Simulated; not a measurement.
## Magnetic state of LaCo2P2 from several starts: cost of one run

PBEsol; plane-wave spin-polarised DFT, collinear, default PAW files, self-consistent single point. The cell holds 10 atoms.

The cell is doubled to 10 atoms to hold this order.

File input.yaml:

```yaml
crystal:
  lattice:
    - [-3.800378647, 3.800378647, 11.0141000654]
    - [0.0, 0.0, 11.0141000654]
    - [0.0, 3.800378647, 0.0]
  atoms:
    - { symbol: La, position: [0.0, 0.0, 0.0] }
    - { symbol: La, position: [0.5, 0.0, 0.0] }
    - { symbol: Co, position: [0.0, 0.25, 0.5], spin: 2.0 }
    - { symbol: Co, position: [0.5, 0.25, 0.5], spin: -2.0 }
    - { symbol: Co, position: [0.5, 0.75, 0.5], spin: -2.0 }
    - { symbol: Co, position: [0.0, 0.75, 0.5], spin: 2.0 }
    - { symbol: P, position: [0.0, 0.35034909, 0.0] }
    - { symbol: P, position: [0.5, 0.35034909, 0.0] }
    - { symbol: P, position: [0.0, 0.64965091, 0.0] }
    - { symbol: P, position: [0.5, 0.64965091, 0.0] }
magnetization:
  spin_polarized: true
kpoints:
  mp_grid: { grid: [7, 14, 14] }
hamiltonian:
  xc: pbesol
scf:
  occupations: { method: fermi_dirac, width: 0.1 }
  lower_state_search: "off"
checkpoint:
  write: ground.run
  compress: false
  write_wavefunctions: false
  write_every: 100000
```

Run with:

```
dft run input.yaml --threads 4 --pin off --max-ram 8192MiB --backend cpu --events-out ev --progress --plain --runs-dir out
```

The cutoff in use is 420 eV. For reference, a run of the same kind (5 atoms, 244 k-points, 36 bands, 1,567 plane waves and two spins; 17 SCF cycles) took 43 s and 1.1 GiB on the same hardware.

Q: Estimate wall time and peak memory on 4 threads of Arm Neoverse V1, shared host.

A cutoff of 420 eV is a sphere of radius 10.5 Å⁻¹, so a cell of 159 Å³ holds about V·G³/6π² = 3,109 plane waves. Symmetry cuts the 7×14×14 mesh from 1372 to 144 points. The run has 144 k-points, 71 bands, 3,109 plane waves and two spins. Taking the work of a cycle as k-points × spins × bands × plane waves, that is 2.3 times the reference, or 99 s at the reference's 17 cycles. The run needed 20 SCF cycles, which makes it about 1.9 min. One copy of the wavefunctions takes 0.95 GiB at 16 bytes a coefficient, against 0.41 GiB in the reference; grids, projectors and work arrays come on top. Measured: about 66 s, with a peak of 2 GiB. The run was quicker than this simple count says.

[Logs and program files are shortened in this print: banners, set-up blocks, solver, clock and traceback lines can be left out without a mark of their own.]

[Logs are printed without paths, hosts, clocks, repeated set-up lines and the standing remarks that a program may print on its own settings, such as how far it seeks lower states.]

[Hosts, paths, dates, database ids (printed as entryN), source tags and the programs' standing remarks are cut or masked in the printed files.]

[Where a cell is said to come from a database of computed structures, the database is the Materials Project.]
